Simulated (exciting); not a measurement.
The P L₂,₃ edge of atom 2 in KPF6, space group R-3, with 6 F at 1.62 Å (octahedral, site symmetry -3), was computed at 4 levels: exchange and screened direct term (singlet BSE), exchange term alone (RPA), independent particles and screened direct term alone. Common settings: exciting, all-electron LAPW+lo, PBEsol, 2×2×2 shifted k points, 40 conduction bands, |G+q| up to 3 bohr⁻¹ (2.5 in the exchange term), full RPA screening with nempty = 70, Lorentzian half width 0.45 eV.

Energy from the Kohn–Sham onset, core level to the lowest empty state found on the meshes used; all runs on one relative scale:

```
E (eV)  run 1  run 2  run 3  run 4
  -8.0   0.03   0.00   0.00   0.03
  -7.5   0.04   0.00   0.00   0.04
  -7.0   0.07   0.00   0.00   0.07
  -6.5   0.16   0.00   0.00   0.14
  -6.0   0.42   0.00   0.00   0.38
  -5.5   0.43   0.00   0.00   0.42
  -5.0   0.34   0.00   0.00   0.33
  -4.5   0.20   0.01   0.01   0.20
  -4.0   0.09   0.01   0.01   0.09
  -3.5   0.05   0.01   0.01   0.05
  -3.0   0.04   0.01   0.01   0.04
  -2.5   0.03   0.01   0.01   0.03
  -2.0   0.03   0.01   0.01   0.03
  -1.5   0.03   0.01   0.01   0.03
  -1.0   0.04   0.02   0.02   0.03
  -0.5   0.04   0.02   0.03   0.04
   0.0   0.05   0.04   0.04   0.04
   0.5   0.06   0.08   0.08   0.06
   1.0   0.09   0.14   0.15   0.08
   1.5   0.13   0.23   0.25   0.11
   2.0   0.18   0.25   0.26   0.15
   2.5   0.26   0.20   0.21   0.21
   3.0   0.42   0.16   0.16   0.33
   3.5   0.80   0.14   0.15   0.59
   4.0   1.40   0.12   0.13   1.15
   4.5   1.13   0.13   0.13   1.23
   5.0   0.85   0.10   0.11   1.00
   5.5   0.53   0.09   0.09   0.67
   6.0   0.32   0.07   0.07   0.39
   6.5   0.21   0.06   0.07   0.25
   7.0   0.16   0.06   0.07   0.18
   7.5   0.13   0.06   0.07   0.15
   8.0   0.11   0.08   0.09   0.12
   8.5   0.10   0.10   0.12   0.11
   9.0   0.10   0.16   0.19   0.10
   9.5   0.09   0.29   0.36   0.09
  10.0   0.10   0.52   0.65   0.10
  10.5   0.10   0.74   0.86   0.10
  11.0   0.10   0.84   0.89   0.10
  11.5   0.10   0.77   0.72   0.10
  12.0   0.09   0.58   0.54   0.09
  12.5   0.09   0.45   0.41   0.09
  13.0   0.09   0.37   0.35   0.09
  13.5   0.11   0.34   0.32   0.11
  14.0   0.12   0.31   0.29   0.12
  14.5   0.14   0.29   0.27   0.13
  15.0   0.15   0.25   0.23   0.15
  15.5   0.18   0.20   0.19   0.17
  16.0   0.23   0.19   0.18   0.22
  16.5   0.32   0.17   0.16   0.32
  17.0   0.34   0.16   0.15   0.35
  17.5   0.36   0.15   0.15   0.37
  18.0   0.33   0.14   0.13   0.36
  18.5   0.31   0.15   0.14   0.34
  19.0   0.29   0.16   0.16   0.32
  19.5   0.24   0.17   0.17   0.27
```

Which run is which, and why?

Run 1: screened direct term alone; highest local maximum in the window at 4.1 eV. Run 2: exchange term alone (RPA); highest local maximum in the window at 11.1 eV. Run 3: independent particles; highest local maximum in the window at 10.8 eV. Run 4: exchange and screened direct term (singlet BSE); highest local maximum in the window at 4.3 eV. The attractive direct term pulls weight down: the curves pass 0.20 at -6.3, 1.4, 1.3 and -6.3 eV in the order of the runs. Exchange is repulsive: the centre of weight of the curve lies at 6.6 eV with it and at 6.3 eV without it. Fine structure above the first lines is partly noise of the 8-point mesh. Exchange alone moves the bare spectrum by 11 % r.m.s., towards higher energy.

Wall times in the study that this comes from, which may hold more runs than are used here (exciting, PBEsol, LAPW, KPF6, 8 atoms), on shared hosts:

| run | k-mesh | empty bands | hardware | runs | wall time |
| --- | --- | --- | --- | --- | --- |
| SCF | 3×3×3 | – | 2 MPI ranks of Intel Xeon Platinum 8488C (Sapphire Rapids) | 2 | 6.1 to 8.7 min each |
| core-level BSE | 2×2×2 | 40 | 2 MPI ranks of Intel Xeon Platinum 8488C (Sapphire Rapids) | 1 | 15 min |
| independent-particle core spectrum, from stored matrix elements | 2×2×2 | 40 | 2 threads of Intel Xeon Platinum 8488C (Sapphire Rapids) | 1 | 3 s |
| core-level BSE without the direct term, from stored matrix elements | 2×2×2 | 40 | 2 threads of Intel Xeon Platinum 8488C (Sapphire Rapids) | 1 | 6 s |
| core-level BSE without exchange, from stored matrix elements | 2×2×2 | 40 | 2 threads of Intel Xeon Platinum 8488C (Sapphire Rapids) | 1 | 6 s |

Each time is that of one step. Some steps read the files of earlier runs, which need not all be listed here.

[Banner, clock and machine lines of the logs are left out without a mark of their own.]

[Logs are printed without paths, hosts, clocks, repeated set-up lines and the standing remarks that a program may print on its own settings, such as how far it seeks lower states.]

[Hosts, paths, dates, database ids (printed as entryN), source tags and the programs' standing remarks are cut or masked in the printed files.]
